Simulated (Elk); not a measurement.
**CaO (Lime): optical spectra by all-electron TDDFT kernels and BSE**

Wanted: ε₂ and ε(0) of CaO (Lime) at five levels, with cost.

Program: Elk 11.2.3 (patched build). Level of theory: PBE with a scissors shift, linear response and BSE, all-electron APW+lo. Results are calculated unless marked as measured.

## Step 1: Starting point

It takes space group Fm-3m (No. 225, cubic). The conventional cell has a = 4.813 Å, b = 4.813 Å, c = 4.813 Å, α = 90.00°, β = 90.00°, γ = 90.00°. Ca has 6 O at 2.41 Å nearest. Nearest to O lie 6 Ca at 2.41 Å. Farther neighbours and most contacts between anions are not listed.

The cell and positions come from the Crystallography Open Database and are kept as given unless a step says otherwise.

## Step 2: Ground state

The input, elk.in:

```
tasks
  0

xctype
  20

rgkmax
  8.5

gmaxvr
  18.0

lmaxapw
  10

lmaxo
  8

nxlo
  2

lorbcnd
  .true.

autolinengy
  .true.

tshift
  .false.

ngridk
  8 8 8

swidth
  0.0005

maxscl
  80

sppath
  './'

avec
  -0.0000000000 4.5476259189 4.5476259189
  4.5476259189 -0.0000000000 4.5476259189
  4.5476259189 4.5476259189 -0.0000000000

atoms
  2
  'Ca.in'
  1
  0.0000000000 0.0000000000 0.0000000000
  'O.in'
  1
  0.5000000000 0.5000000000 0.5000000000
```

Command:

```bash
OMP_NUM_THREADS=4 elk > log
```

Numbers of over 12 decimals in the logs are rounded to 6 here.

The program printed:

```text
┌─────────────────────────┐
│ Elk code version 11.2.3 │
└─────────────────────────┘

All units are atomic (Hartree, Bohr, etc.)

┌─────────────────────────────────────────────────┐
│ Ground-state run starting from atomic densities │
└─────────────────────────────────────────────────┘

Lattice vectors :
  -0.000000000       4.547625919       4.547625919
   4.547625919      -0.000000000       4.547625919
   4.547625919       4.547625919      -0.000000000

Reciprocal lattice vectors :
 -0.6908203774      0.6908203774      0.6908203774
  0.6908203774     -0.6908203774      0.6908203774
  0.6908203774      0.6908203774     -0.6908203774

Unit cell volume      :    188.0980074
Brillouin zone volume :    1.318728555

Muffin-tin inner radius fraction :   0.1000000000E-01

Nuclei treated as point charges

Species : 1 (Ca)
 parameters loaded from : Ca.in
 name : calcium
 nuclear charge    :   -20.00000000
 electronic charge :    20.00000000
 atomic mass :    73057.72475
 muffin-tin radius :    2.400000000
 number of radial points in muffin-tin :    993
 inner part over the whole radius :   0.9970789793E-02
 number on inner part of muffin-tin    :    698
 approximate nuclear radius :   0.6614485811E-04
 number of mesh points to nuclear radius :    321
 atomic positions (lattice), magnetic fields (Cartesian) :
  1 :   0.00000000  0.00000000  0.00000000    0.00000000  0.00000000  0.00000000

Species : 2 (O)
 parameters loaded from : O.in
 name : oxygen
 nuclear charge    :   -8.000000000
 electronic charge :    8.000000000
 atomic mass :    29165.12205
 muffin-tin radius :    1.800000000
 number of radial points in muffin-tin :    593
 inner part over the whole radius :   0.9958443124E-02
 number on inner part of muffin-tin    :    408
 approximate nuclear radius :   0.5115538663E-04
 number of mesh points to nuclear radius :    173
 atomic positions (lattice), magnetic fields (Cartesian) :
  1 :   0.50000000  0.50000000  0.50000000    0.00000000  0.00000000  0.00000000

Total number of atoms per unit cell :    2
Total muffin-tin volume :    82.33486027
 ratio of muffin-tin to unit cell volume :   0.4377231924

Spin treatment :
 spin-unpolarised

Number of Bravais lattice symmetries :   48
Number of crystal symmetries         :   48
Crystal has inversion symmetry
Real symmetric eigensolver will be used

k-point grid :      8     8     8
k-point offset :    0.000000000       0.000000000       0.000000000
k-point set is reduced with full crystal symmetry group
Total number of k-points :       29

Muffin-tin radius times maximum |G+k| :    8.500000000
 using average radius
Maximum |G+k| for APW functions       :    4.047619048
Maximum (1/2)|G+k|²                   :    8.191609977
Maximum |G| for potential and density :    18.00000000
Constant for pseudocharge density :   11
 order of it for each species :   18  18
[...]
│ Loop number : 1 │
└─────────────────┘

Energies :
 Fermi                       :    -0.51119932234209E-01
 sum of occupied eigenvalues :     -435.65374136238
 electron kinetic            :      762.38917506756
 core electron kinetic       :      699.40058974808
 Coulomb                     :     -1473.3148220037
 Coulomb potential           :     -1134.8701764813
 nuclear-nuclear             :     -136.11995411186
 electron-nuclear            :     -1543.4291912903
 Hartree                     :      206.23432339845
 Madelung                    :     -905.87973376306
 xc potential                :     -63.172739948650
 exchange                    :     -44.021655676205
 correlation                 :     -1.093583
 electron entropic           :    -0.98874061943899E-12
 total energy                :     -756.04088578030

Difference between fixed linearisation and Fermi energies (dlefe) :  -0.3689532037E-01

Density of states at Fermi energy :   0.2000005942E-06
 (states/Hartree/unit cell)

Estimated indirect band gap :   0.2379557021
 from k-point 1 to k-point 21
Estimated direct band gap   :   0.2461593116
 at k-point 21

Charges :
 core                        :    12.00000000
 valence                     :    16.00000000
 interstitial                :    1.727015871
 muffin-tins (core leakage)
  species : 1 (Ca)
   atom 1                    :    18.08349036     ( -0.1985793574E-06)
  species : 2 (O)
   atom 1                    :    8.189493768     ( -0.2729009236E-06)
 total in muffin-tins        :    26.27298413
 total calculated charge     :    27.99989929
 total charge                :    28.00000000
 error                       :   0.1007122744E-03

[... loops left out ...]

┌──────────────────┐
│ Loop number : 16 │
└──────────────────┘

Energies :
 Fermi                       :     0.170889
 sum of occupied eigenvalues :     -431.54558662481
 electron kinetic            :      760.91562663994
 core electron kinetic       :      699.24567805893
 Coulomb                     :     -1471.8955098414
 Coulomb potential           :     -1134.5067668503
 nuclear-nuclear             :     -136.11995411186
 electron-nuclear            :     -1540.8469795166
 Hartree                     :      205.07142378706
 Madelung                    :     -904.64212641629
 xc potential                :     -57.954446414500
 exchange                    :     -43.723144491764
 correlation                 :     -1.098344
 electron entropic           :    -0.97928520008990E-12
 total energy                :     -755.80137121588

Difference between fixed linearisation and Fermi energies (dlefe) :  -0.5101546776E-01

Density of states at Fermi energy :   0.2000007718E-06
 (states/Hartree/unit cell)

Estimated indirect band gap :   0.1344533046
 from k-point 1 to k-point 21
Estimated direct band gap   :   0.1482921383
 at k-point 21

Charges :
 core                        :    12.00000000
 valence                     :    16.00000000
 interstitial                :    2.025729090
 muffin-tins (core leakage)
  species : 1 (Ca)
   atom 1                    :    18.28510700     ( -0.1985611053E-06)
  species : 2 (O)
   atom 1                    :    7.689163915     ( -0.2725012052E-06)
 total in muffin-tins        :    25.97427091
 total calculated charge     :    27.99991482
 total charge                :    28.00000000
 error                       :   0.8518001437E-04

┌──────────────────────────────┐
│ Self-consistent loop stopped │
└──────────────────────────────┘

Wrote STATE.OUT
```

Run time: 11 s. Hardware: 4 threads of Arm Neoverse V1, shared host; peak memory 0.13 GiB.

Gap 3.66 eV, least direct gap 4.04 eV on this mesh.

## Step 3: TB09 potential

The TB09 potential is fitted to give wider gaps than a GGA at the cost of a density functional; the difference of the two least direct gaps sets the scissors shift.

elk.in: that of step 2 with these lines changed.

```diff
@@ -4,3 +4,3 @@
 xctype
-  20
+  100 208 12
 
@@ -18,9 +18,3 @@
 
-nxlo
-  2
-
 lorbcnd
-  .true.
-
-autolinengy
   .true.
@@ -37,3 +31,12 @@
 maxscl
-  80
+  35
+
+mixtype
+  3
+
+epspot
+  1.e-5
+
+epsengy
+  1.0
```

Command:

```bash
OMP_NUM_THREADS=4 elk > log
```

The program printed:

```text
┌─────────────────────────┐
│ Elk code version 11.2.3 │
└─────────────────────────┘

All units are atomic (Hartree, Bohr, etc.)

┌─────────────────────────────────────────────────┐
│ Ground-state run starting from atomic densities │
└─────────────────────────────────────────────────┘

Lattice vectors :
  -0.000000000       4.547625919       4.547625919
   4.547625919      -0.000000000       4.547625919
   4.547625919       4.547625919      -0.000000000

Reciprocal lattice vectors :
 -0.6908203774      0.6908203774      0.6908203774
[...]
valence                     :    16.00000000
 interstitial                :    1.848558560
 muffin-tins (core leakage)
  species : 1 (Ca)
   atom 1                    :    18.25554370     ( -0.2005702537E-06)
  species : 2 (O)
   atom 1                    :    7.895897743     ( -0.2742273675E-06)
 total in muffin-tins        :    26.15144144
 total calculated charge     :    27.99989720
 total charge                :    28.00000000
 error                       :   0.1027969165E-03

Tran-Blaha '09 constant c :    1.410846290

┌──────────────────────────────┐
│ Self-consistent loop stopped │
└──────────────────────────────┘

Wrote STATE.OUT
[key lines of the parts left out:]
total energy                :     -710.66346276760
```

The job ended after 39 s (4 threads; peak memory 0.15 GiB).

Gap 5.54 eV, least direct gap 5.86 eV on this mesh. The potential's own target was not met, but the gap had settled. The shift taken is 1.829 eV.

## Step 4: Shifted mesh for spectra

Spectra converge faster on a mesh shifted off the symmetry points, so the states are solved again there.

elk.in: that of step 3 with these lines changed.

```diff
@@ -4,3 +4,3 @@
 xctype
-  100 208 12
+  20
 
@@ -18,3 +18,9 @@
 
+nxlo
+  2
+
 lorbcnd
+  .true.
+
+autolinengy
   .true.
@@ -25,3 +31,3 @@
 ngridk
-  8 8 8
+  4 4 4
 
@@ -31,12 +37,9 @@
 maxscl
-  35
+  80
 
-mixtype
-  3
+vkloff
+  0.05 0.15 0.25
 
-epspot
-  1.e-5
-
-epsengy
-  1.0
+nempty
+  10
```

Command:

```bash
OMP_NUM_THREADS=4 elk > log
```

The program printed:

```text
┌─────────────────────────┐
│ Elk code version 11.2.3 │
└─────────────────────────┘

All units are atomic (Hartree, Bohr, etc.)

┌─────────────────────────────────────────────────┐
│ Ground-state run starting from atomic densities │
└─────────────────────────────────────────────────┘

Lattice vectors :
  -0.000000000       4.547625919       4.547625919
   4.547625919      -0.000000000       4.547625919
   4.547625919       4.547625919      -0.000000000

Reciprocal lattice vectors :
 -0.6908203774      0.6908203774      0.6908203774
[...]
Charges :
 core                        :    12.00000000
 valence                     :    16.00000000
 interstitial                :    2.025409601
 muffin-tins (core leakage)
  species : 1 (Ca)
   atom 1                    :    18.28494130     ( -0.1985614855E-06)
  species : 2 (O)
   atom 1                    :    7.689649099     ( -0.2725006008E-06)
 total in muffin-tins        :    25.97459040
 total calculated charge     :    27.99991935
 total charge                :    28.00000000
 error                       :   0.8064574289E-04

┌──────────────────────────────┐
│ Self-consistent loop stopped │
└──────────────────────────────┘

Wrote STATE.OUT
[key lines of the parts left out:]
total energy                :     -755.80129029975
```

Wall time 19 s (4 threads); peak memory 0.14 GiB; 64 s of CPU time.

Gap 3.74 eV, least direct gap 4.10 eV on this mesh.

## Step 5: Independent particles

The simplest spectrum: a sum over transitions, no local fields.

elk.in: that of step 4 with these lines changed.

```diff
@@ -1,3 +1,4 @@
 tasks
-  0
+  120
+  121
 
@@ -33,8 +34,2 @@
 
-swidth
-  0.0005
-
-maxscl
-  80
-
 vkloff
@@ -44,2 +39,20 @@
   10
+
+swidth
+  0.00551
+
+scissor
+  0.06721
+
+gmaxrf
+  2.5
+
+wplot
+  297 100 0
+  0.0 0.5462
+
+optcomp
+  1 1
+  2 2
+  3 3
```

Command:

```bash
OMP_NUM_THREADS=4 elk > log
```

The program printed:

```text
┌─────────────────────────────────┐
│ Elk code version 11.2.3 started │
└─────────────────────────────────┘

Info(readinput): the functional depends on the density's gradient
 muffin-tin radial points multiplied by    2.00000
 (not where nrmtscf is given)

┌────────────────────┐
│ Current task : 120 │
└────────────────────┘

Info(genpmat): 1 of 64 k-points
Info(genpmat): 2 of 64 k-points
[... further progress lines ...]

Info(writepmat):
 momentum matrix elements written to file PMAT.OUT

┌────────────────────┐
│ Current task : 121 │
└────────────────────┘
Info(dielectric): 1 of 64 k-points
Info(dielectric): 2 of 64 k-points
[... further progress lines ...]

Info(dielectric):
 dielectric tensor written to EPSILON_ij.OUT
 optical conductivity written to SIGMA_ij.OUT
 for components
  i = 1, j = 1
  i = 2, j = 2
  i = 3, j = 3

┌──────────────────┐
│ Elk code stopped │
└──────────────────┘
```

It took 1.4 s on 4 threads; peak memory 0.1 GiB; 4.2 s of CPU time.

ε(0) = 3.43, tallest peak 6.95 at 11.21 eV.

## Step 6: RPA with local fields

Local fields come in through the Hartree kernel.

elk.in: that of step 5 with these lines changed.

```diff
@@ -1,4 +1,3 @@
 tasks
-  120
-  121
+  320
 
@@ -47,3 +46,3 @@
 gmaxrf
-  2.5
+  1.5
 
@@ -57,2 +56,5 @@
   3 3
+
+fxctype
+  1
```

Command:

```bash
OMP_NUM_THREADS=4 elk > log
```

The program printed:

```text
┌─────────────────────────────────┐
│ Elk code version 11.2.3 started │
└─────────────────────────────────┘

Info(readinput): the functional depends on the density's gradient
 muffin-tin radial points multiplied by    2.00000
 (not where nrmtscf is given)

┌────────────────────┐
│ Current task : 320 │
└────────────────────┘
Info(tddftlr): 1 of 64 k-points
Info(tddftlr): 2 of 64 k-points
[... further progress lines ...]

Info(tddftlr):
 Dielectric tensor written to EPSILON_TDDFT_ij.OUT
 Inverse written to EPSINV_TDDFT_ij.OUT
 Macroscopic part written to EPSM_TDDFT_ij.OUT
 for components
  i = 1, j = 1
  i = 2, j = 2
  i = 3, j = 3

 Faraday angle parameters Δδ and Δβ written to FARADAY.OUT
 MOKE Kerr angle written to KERR_TDDFT.OUT
 Magnetic linear dichroism (MLD) spectrum written to MLD.OUT

 Note that the q-vector is zero and therefore the head of the
 tensor is a 3 × 3 matrix and the wings are 3 × ngrf matrices

┌──────────────────┐
│ Elk code stopped │
└──────────────────┘
```

The job ended after 3.4 s (4 threads; peak memory 0.1 GiB).

ε(0) = 3.25, tallest peak 6.93 at 11.21 eV.

## Step 7: Bootstrap kernel

The bootstrap kernel is long-ranged and tied to the screening, and can bind an exciton.

elk.in: that of step 6 with these lines changed.

```diff
@@ -58,3 +58,3 @@
 fxctype
-  1
+  210
```

Command:

```bash
OMP_NUM_THREADS=4 elk > log
```

The program printed:

```text
┌─────────────────────────────────┐
│ Elk code version 11.2.3 started │
└─────────────────────────────────┘

Info(readinput): the functional depends on the density's gradient
 muffin-tin radial points multiplied by    2.00000
 (not where nrmtscf is given)

┌────────────────────┐
│ Current task : 320 │
└────────────────────┘
Info(tddftlr): 1 of 64 k-points
Info(tddftlr): 2 of 64 k-points
[... further progress lines ...]
Info(tddftlr): done 10 bootstrap iterations
 head of matrix v⁻¹⸍² f_xc v⁻¹⸍² :   0.2322097271
  multiplied by -4π gives α :   -2.918033491

Info(tddftlr):
 Dielectric tensor written to EPSILON_TDDFT_ij.OUT
 Inverse written to EPSINV_TDDFT_ij.OUT
 Macroscopic part written to EPSM_TDDFT_ij.OUT
 for components
  i = 1, j = 1
  i = 2, j = 2
  i = 3, j = 3

 Faraday angle parameters Δδ and Δβ written to FARADAY.OUT
 MOKE Kerr angle written to KERR_TDDFT.OUT
 Magnetic linear dichroism (MLD) spectrum written to MLD.OUT

 Note that the q-vector is zero and therefore the head of the
 tensor is a 3 × 3 matrix and the wings are 3 × ngrf matrices

┌──────────────────┐
│ Elk code stopped │
└──────────────────┘
```

Wall time 3.4 s (4 threads); peak memory 0.1 GiB; 12 s of CPU time.

ε(0) = 3.89, tallest peak 7.38 at 8.26 eV.

## Step 8: Adiabatic LDA kernel

A local kernel lacks the 1/q² term that binds excitons in a solid.

elk.in: that of step 7 with these lines changed.

```diff
@@ -58,3 +58,3 @@
 fxctype
-  210
+  3
```

Command:

```bash
OMP_NUM_THREADS=4 elk > log
```

The program printed:

```text
┌─────────────────────────────────┐
│ Elk code version 11.2.3 started │
└─────────────────────────────────┘

Info(readinput): the functional depends on the density's gradient
 muffin-tin radial points multiplied by    2.00000
 (not where nrmtscf is given)

┌────────────────────┐
│ Current task : 320 │
└────────────────────┘
Info(tddftlr): 1 of 64 k-points
Info(tddftlr): 2 of 64 k-points
[... further progress lines ...]

Info(tddftlr):
 Dielectric tensor written to EPSILON_TDDFT_ij.OUT
 Inverse written to EPSINV_TDDFT_ij.OUT
 Macroscopic part written to EPSM_TDDFT_ij.OUT
 for components
  i = 1, j = 1
  i = 2, j = 2
  i = 3, j = 3

 Faraday angle parameters Δδ and Δβ written to FARADAY.OUT
 MOKE Kerr angle written to KERR_TDDFT.OUT
 Magnetic linear dichroism (MLD) spectrum written to MLD.OUT

 Note that the q-vector is zero and therefore the head of the
 tensor is a 3 × 3 matrix and the wings are 3 × ngrf matrices

┌──────────────────┐
│ Elk code stopped │
└──────────────────┘
```

Elapsed: 4.2 s, on 4 threads; peak memory 0.1 GiB; 13 s of CPU time.

ε(0) = 3.35, tallest peak 7.01 at 11.21 eV.

## Step 9: Inverse dielectric matrix

The static inverse dielectric matrix screens the electron-hole attraction in the next steps.

elk.in: that of step 8 with these lines changed.

```diff
@@ -1,3 +1,3 @@
 tasks
-  320
+  180
 
@@ -46,3 +46,3 @@
 gmaxrf
-  1.5
+  2.5
 
@@ -56,5 +56,2 @@
   3 3
-
-fxctype
-  3
```

Command:

```bash
OMP_NUM_THREADS=4 elk > log
```

The program printed:

```text
┌─────────────────────────────────┐
│ Elk code version 11.2.3 started │
└─────────────────────────────────┘

Info(readinput): the functional depends on the density's gradient
 muffin-tin radial points multiplied by    2.00000
 (not where nrmtscf is given)

┌────────────────────┐
│ Current task : 180 │
└────────────────────┘

Info(epsinv): 1 of 8 q-points
Info(epsinv): 2 of 8 q-points
[... further progress lines ...]

Info(writeepsinv):
 inverse RPA dielectric function, ϵ⁻¹(G,G',q,w), written to EPSINV.OUT

┌──────────────────┐
│ Elk code stopped │
└──────────────────┘
```

The job ended after 30 s (4 threads; peak memory 0.1 GiB).

(Part 1 of 2 ends here.)

[Paths, hosts, dates, memory and timing lines, banners, echoed tables and standing remarks are left out of the program output.]

[Logs are printed without paths, hosts, clocks, repeated set-up lines and the standing remarks that a program may print on its own settings, such as how far it seeks lower states.]

[Runs of the session that timed out or met a known fault of the program may be left out.]

[Hosts, paths, dates, database ids (printed as entryN), source tags and the programs' standing remarks are cut or masked in the printed files.]
